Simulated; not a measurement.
**I4/m (COD entry) Ti5Te4, size series (36 atoms): support functions against a reference**

Wanted: errors and times of a linear-scaling basis for I4/m (COD entry) Ti5Te4, size series (36 atoms). A setting counts as converged where the r.m.s. difference of forces stays under 1 % of the r.m.s. force.

Program: an electronic-structure code. Level of theory: Kohn-Sham DFT, PBE, PAW (set soft_2), plane waves. Results are calculated unless marked as measured.

Most raw output is cut from this account.

## (1) Starting point

The cell holds 36 atoms: 20 Ti and 16 Te. Cell: a = 10.164 Å, b = 10.164 Å, c = 7.544 Å, α = 90.0°, β = 90.0°, γ = 90.0°. It derives from Ti5Te4 (I4/m, COD entry), repeated 1×1×2. I4/m (COD entry) Ti5Te4 (cell 10.16, 10.16, 3.772, 90, 90, 90), 1 x 1 x 2 conventional cells; every coordinate displaced by a Gaussian of 0.05 Å.

Before any run, some limits are plain. The main run has no spin polarisation, so moments on Ti can't form in it, and no Hubbard term. The levels lack spin–orbit coupling, which is large for the heavy elements here.

## (2) Plane-wave single point

The first run uses the default basis; a harder plane-wave run follows as the reference for the support functions.

input.yaml reads:

```yaml
crystal:
  lattice:
    - [10.164, 0.0, 0.0]
    - [0.0, 10.164, 0.0]
    - [0.0, 0.0, 7.544]
  atoms:
    - { symbol: Ti, position: [0.99944, 0.00077, 0.99977] }
    - { symbol: Ti, position: [0.50951, 0.50287, 0.25408] }
    - { symbol: Ti, position: [0.31763, 0.62216, 0.99666] }
    - { symbol: Ti, position: [0.68054, 0.37745, 0.98716] }
    - { symbol: Ti, position: [0.37932, 0.31591, 0.99577] }
    - { symbol: Ti, position: [0.61609, 0.6824, 0.0105] }
    - { symbol: Ti, position: [0.80957, 0.12225, 0.23277] }
    - { symbol: Ti, position: [0.19093, 0.88187, 0.25108] }
[... 24 atom lines left out ...]
    - { symbol: Te, position: [0.56375, 0.2271, 0.73991] }
    - { symbol: Te, position: [0.43954, 0.77648, 0.75651] }
    - { symbol: Te, position: [0.77921, 0.56345, 0.74619] }
    - { symbol: Te, position: [0.22648, 0.43855, 0.75306] }
kpoints:
  mp_grid: { grid: [1, 1, 2] }
hamiltonian:
  xc: pbe
scf:
  occupations: { method: gaussian, width: 0.05 }
output:
  forces: true
  stress: true
  populations: true
  dos:
    method: { smearing: { sigma: 0.1 } }
    de: 0.1
    projected: { site_lists: { Te: [Te], Ti: [Ti] } }
  eigenvalues: true
  write_density: true
  write_potential: true
  volumetric_format: npy
```

Command:

```bash
> dft run input.yaml --threads 4 --pin off --max-ram 8192MiB --backend cpu --events-out ev --progress --plain --runs-dir out
```

The job ended after 18 s (4 threads of Arm Neoverse V2, shared host; peak memory 2.3 GiB).

Numbers from this run:

```
free energy                             : -161696.3820 eV
free energy per atom                    : -4491.5662 eV/atom
SCF cycles                              : 11
pressure                                : 1.2 GPa
r.m.s. force component                  : 0.4765 eV/Å
longest force                           : 1.562 eV/Å
Fermi energy                            : 13.02 eV
levels partly filled by over 2 per cent : 9
spilling of the projection              : 0.007564
```

The r.m.s. force component of 0.48 eV/Å sets the scale for the differences below.

## (3) Plane waves at 750 eV (750 eV)

The grid of the support functions holds more waves than the default cutoff, so they are judged against a harder plane-wave run.

input.yaml, the sections that differ from step 2:

```yaml
output:
  forces: true
  eigenvalues: true
basis:
  ecutwfc: "750 eV"
# crystal, kpoints, hamiltonian, scf: as in step 2
```

Run time: 23 s. Hardware: 4 threads; peak memory 5.1 GiB.

Forces differ from the reference by 0.51 meV/Å r.m.s., 0.11 % of their size, well within a tolerance of 1 %; the energy by -1.4 meV/atom.

## (4) Support functions medium

The cell is solved in localised support functions. The level medium gives here a grid of 48×48×36 points and a radius of 4.13 Å. Besides, the program derives a nominal cutoff of 420 eV for this run, against the reference's 750.

This step: Kohn-Sham DFT, PBE, PAW (set soft_2), localised support functions (medium).

input.yaml, the sections that differ from step 3:

```yaml
scf:
  occupations: { method: gaussian, width: 0.05 }
  eigensolver: { kind: { support_functions: { accuracy: medium } } }
  max_iter: 150
output:
  forces: true
# crystal, kpoints, hamiltonian: as in step 3
# basis: removed
```

The job ended after 65 s (4 threads; peak memory 2.3 GiB; 4.2 min of CPU time).

The program notes that the band table was not solved further than the SCF left it and it switched symmetry off.

Keys that differ from the reference: basis.ecutwfc removed, support_functions.accuracy = "medium" and scf.max_iter = 150.

Forces differ from the reference by 0.46 meV/Å r.m.s., 0.097 % of their size, well within a tolerance of 1 %; the energy by +0.13 meV/atom. It took 2.9 times the reference's time (shared host, so rough). The two runs also began from different starting densities, which bears on cycles and time.

## (5) Support functions low

The level low is asked for. Here it resolves to the same grid and radius as in the run with support functions medium, so the basis is not new. Besides, the program derives a nominal cutoff of 420 eV for this run, against the reference's 750.

This step: Kohn-Sham DFT, PBE, PAW (set soft_2), localised support functions (low).

input.yaml, the sections that differ from step 4:

```yaml
scf:
  occupations: { method: gaussian, width: 0.05 }
  eigensolver: { kind: { support_functions: { accuracy: low } } }
  max_iter: 150
# crystal, kpoints, hamiltonian, output: as in step 4
```

The job ended after 60 s (4 threads; peak memory 2.3 GiB; 3.9 min of CPU time).

Keys that differ from the reference: basis.ecutwfc removed, support_functions.accuracy = "low" and scf.max_iter = 150.

Forces differ from the reference by 0.49 meV/Å r.m.s., 0.10 % of their size, well within a tolerance of 1 %; the energy by +0.13 meV/atom. It took 2.7 times the reference's time (shared host, so rough). The two runs also began from different starting densities, which bears on cycles and time.

## (6) Support functions high

The cell is solved in localised support functions. The level high gives here a grid of 60×60×48 points and a radius of 4.94 Å. Besides, the program derives a nominal cutoff of 420 eV for this run, against the reference's 750.

This step: Kohn-Sham DFT, PBE, PAW (set soft_2), localised support functions (high).

input.yaml, the sections that differ from step 5:

```yaml
scf:
  occupations: { method: gaussian, width: 0.05 }
  eigensolver: { kind: { support_functions: { accuracy: high } } }
  max_iter: 150
# crystal, kpoints, hamiltonian, output: as in step 5
```

Run time: 4.3 min. Hardware: 4 threads; peak memory 4.8 GiB.

Keys that differ from the reference: basis.ecutwfc removed, support_functions.accuracy = "high" and scf.max_iter = 150.

Forces differ from the reference by 0.05 meV/Å r.m.s., 0.011 % of their size, well within a tolerance of 1 %; the energy by -0.17 meV/atom. It took 11 times the reference's time (shared host, so rough). The two runs also began from different starting densities, which bears on cycles and time.

## (7) Support functions medium, radius 4.0 Å

The radius confines each support function; a larger one gives more freedom and more work per atom. Besides, the program derives a nominal cutoff of 420 eV for this run, against the reference's 750.

This step: Kohn-Sham DFT, PBE, PAW (set soft_2), localised support functions (medium).

input.yaml, the sections that differ from step 6:

```yaml
scf:
  occupations: { method: gaussian, width: 0.05 }
  eigensolver: { kind: { support_functions: { accuracy: medium, radius: 4.0 } } }
  max_iter: 150
# crystal, kpoints, hamiltonian, output: as in step 6
```

It took 58 s on 4 threads; peak memory 2.1 GiB; 3.8 min of CPU time.

Keys that differ from the reference: basis.ecutwfc removed, support_functions.accuracy = "medium", support_functions.radius = 4.0 and scf.max_iter = 150.

Forces differ from the reference by 0.67 meV/Å r.m.s., 0.14 % of their size, well within a tolerance of 1 %; the energy by +0.14 meV/atom. It took 2.6 times the reference's time (shared host, so rough). The two runs also began from different starting densities, which bears on cycles and time.

## (8) Support functions medium, radius 4.33 Å

input.yaml, the sections that differ from step 7:

```yaml
scf:
  occupations: { method: gaussian, width: 0.05 }
  eigensolver: { kind: { support_functions: { accuracy: medium, radius: 4.33 } } }
  max_iter: 150
# crystal, kpoints, hamiltonian, output: as in step 7
```

Run time: 76 s. Hardware: 4 threads; peak memory 2.5 GiB.

Keys that differ from the reference: basis.ecutwfc removed, support_functions.accuracy = "medium", support_functions.radius = 4.33 and scf.max_iter = 150.

Forces differ from the reference by 0.29 meV/Å r.m.s., 0.060 % of their size, well within a tolerance of 1 %; the energy by +0.12 meV/atom. It took 3.4 times the reference's time (shared host, so rough). The two runs also began from different starting densities, which bears on cycles and time.

## (9) Support functions medium, radius 4.62 Å

input.yaml, the sections that differ from step 8:

```yaml
scf:
  occupations: { method: gaussian, width: 0.05 }
  eigensolver: { kind: { support_functions: { accuracy: medium, radius: 4.62 } } }
  max_iter: 150
# crystal, kpoints, hamiltonian, output: as in step 8
```

The job ended after 97 s (4 threads; peak memory 2.8 GiB).

Keys that differ from the reference: basis.ecutwfc removed, support_functions.accuracy = "medium", support_functions.radius = 4.62 and scf.max_iter = 150.

Forces differ from the reference by 0.23 meV/Å r.m.s., 0.048 % of their size, well within a tolerance of 1 %; the energy by +0.12 meV/atom. It took 4.3 times the reference's time (shared host, so rough). The two runs also began from different starting densities, which bears on cycles and time.

## (10) Support functions medium, radius 4.95 Å

input.yaml, the sections that differ from step 9:

```yaml
scf:
  occupations: { method: gaussian, width: 0.05 }
  eigensolver: { kind: { support_functions: { accuracy: medium, radius: 4.95 } } }
  max_iter: 150
# crystal, kpoints, hamiltonian, output: as in step 9
```

Elapsed: 2.2 min, on 4 threads; peak memory 3.2 GiB.

Keys that differ from the reference: basis.ecutwfc removed, support_functions.accuracy = "medium", support_functions.radius = 4.95 and scf.max_iter = 150.

Forces differ from the reference by 0.22 meV/Å r.m.s., 0.046 % of their size, well within a tolerance of 1 %; the energy by +0.12 meV/atom. It took 5.8 times the reference's time (shared host, so rough). The two runs also began from different starting densities, which bears on cycles and time.

## (11) Support functions medium, radius 5.57 Å

input.yaml, the sections that differ from step 10:

```yaml
scf:
  occupations: { method: gaussian, width: 0.05 }
  eigensolver: { kind: { support_functions: { accuracy: medium, radius: 5.57 } } }
  max_iter: 150
# crystal, kpoints, hamiltonian, output: as in step 10
```

Elapsed: 3.7 min, on 4 threads; peak memory 4.1 GiB.

Keys that differ from the reference: basis.ecutwfc removed, support_functions.accuracy = "medium", support_functions.radius = 5.57 and scf.max_iter = 150.

Forces differ from the reference by 0.24 meV/Å r.m.s., 0.050 % of their size, well within a tolerance of 1 %; the energy by +0.12 meV/atom. It took 9.9 times the reference's time (shared host, so rough). The two runs also began from different starting densities, which bears on cycles and time.

## (12) Support functions medium, radius 6.19 Å

input.yaml, the sections that differ from step 11:

```yaml
scf:
  occupations: { method: gaussian, width: 0.05 }
  eigensolver: { kind: { support_functions: { accuracy: medium, radius: 6.19 } } }
  max_iter: 150
# crystal, kpoints, hamiltonian, output: as in step 11
```

The job ended after 6.4 min (4 threads; peak memory 5.3 GiB; 26 min of CPU time).

Keys that differ from the reference: basis.ecutwfc removed, support_functions.accuracy = "medium", support_functions.radius = 6.19 and scf.max_iter = 150.

Forces differ from the reference by 0.23 meV/Å r.m.s., 0.048 % of their size, well within a tolerance of 1 %; the energy by +0.12 meV/atom. It took 17 times the reference's time (shared host, so rough). The two runs also began from different starting densities, which bears on cycles and time.

## (13) The ladder side by side

Each row is set against the plane-wave reference (Kohn-Sham DFT, PBE, PAW (set soft_2), plane waves; r.m.s. force component 0.476 eV/Å). Energies are set beside the reference only for runs with its functional, potentials and electron count. Times are for 4 threads of Arm Neoverse V2, shared host. The reference's time includes the DOS, the stress and grids, which some other runs skip.

| run | Δ force, r.m.s. (meV/Å) | share of r.m.s. force (%) | Δ energy (meV/atom) | cycles | time | host memory (GiB) |
| --- | --- | --- | --- | --- | --- | --- |
| reference | - | - | - | 11 | 18 s | 2.3 |
| plane waves at 750 eV (750 eV) | 0.511 | 0.107 | -1.38 | 11 | 23 s | 5.1 |

## (14) All settings compared

Each row is set against the run with plane waves at 750 eV (Kohn-Sham DFT, PBE, PAW (set soft_2), plane waves; r.m.s. force component 0.476 eV/Å). Energies are set beside the reference only for runs with its functional, potentials and electron count. Times are for 4 threads of Arm Neoverse V2, shared host.

| run | Δ force, r.m.s. (meV/Å) | share of r.m.s. force (%) | Δ energy (meV/atom) | cycles | time | host memory (GiB) |
| --- | --- | --- | --- | --- | --- | --- |
| reference | - | - | - | 11 | 23 s | 5.1 |
| support functions medium | 0.463 | 0.0973 | 0.131 | 13 | 65 s | 2.3 |
| support functions low | 0.488 | 0.102 | 0.132 | 12 | 60 s | 2.3 |
| support functions high | 0.05 | 0.0105 | -0.168 | 17 | 4.3 min | 4.8 |
| support functions medium, radius 4.0 Å | 0.673 | 0.141 | 0.140 | 13 | 58 s | 2.1 |
| support functions medium, radius 4.33 Å | 0.287 | 0.0603 | 0.123 | 13 | 76 s | 2.5 |
| support functions medium, radius 4.62 Å | 0.229 | 0.0481 | 0.122 | 13 | 97 s | 2.8 |
| support functions medium, radius 4.95 Å | 0.219 | 0.0459 | 0.120 | 14 | 2.2 min | 3.2 |
| support functions medium, radius 5.57 Å | 0.237 | 0.0498 | 0.120 | 13 | 3.7 min | 4.1 |
| support functions medium, radius 6.19 Å | 0.23 | 0.0483 | 0.120 | 13 | 6.4 min | 5.3 |

## (15) The first run in detail

The first run, on the default basis, asked for the full analyses, so its electronic structure is set out here.

Length of the force by element:

| element | coordination | atoms | mean length of the force (eV/Å) | spread | least | most |
| --- | --- | --- | --- | --- | --- | --- |
| Te | all | 16 | 0.841 | 0.318 | 0.413 | 1.56 |
| Ti | all | 20 | 0.694 | 0.313 | 0.156 | 1.33 |

Density of states as counts of states in windows of 0.5 eV (from the Fermi level), total and the larger projections:

| from (eV) | to (eV) | total | Ti d | Te p | Ti s |
| --- | --- | --- | --- | --- | --- |
| -10 | -6.5 | 0.0 | 0.0 | 0.0 | 0.0 |
| -6.5 | -6 | 3.1 | 0.3 | 1.9 | 0.8 |
| -6 | -5.5 | 8.9 | 0.9 | 6.2 | 1.6 |
| -5.5 | -5 | 13.0 | 1.9 | 8.8 | 1.6 |
| -5 | -4.5 | 7.7 | 1.1 | 5.4 | 0.8 |
| -4.5 | -4 | 11.2 | 2.4 | 7.7 | 0.7 |
| -4 | -3.5 | 17.2 | 3.7 | 12.0 | 0.7 |
| -3.5 | -3 | 17.1 | 3.8 | 12.2 | 0.4 |
| -3 | -2.5 | 13.2 | 4.8 | 7.6 | 0.3 |
| -2.5 | -2 | 5.2 | 2.3 | 2.5 | 0.3 |
| -2 | -1.5 | 4.1 | 2.5 | 0.7 | 0.6 |
| -1.5 | -1 | 7.8 | 5.5 | 1.0 | 0.7 |
| -1 | -0.5 | 26.7 | 23.4 | 1.5 | 0.4 |
| -0.5 | 0 | 12.7 | 11.3 | 0.6 | 0.1 |
| 0 | 0.5 | 14.4 | 13.0 | 0.7 | 0.1 |
| 0.5 | 1 | 18.4 | 16.2 | 1.1 | 0.3 |

Between -26 and -10 eV lie 32 more states.

The stored curve holds about 180 of the 496 electrons; the rest, give or take the few that broadening carries across the Fermi level, lie in deeper levels below its range.

(Continued in part 2 of 2.)

[Logs are printed without paths, hosts, clocks, repeated set-up lines and the standing remarks that a program may print on its own settings, such as how far it seeks lower states.]

[Hosts, paths, dates, database ids (printed as entryN), source tags and the programs' standing remarks are cut or masked in the printed files.]
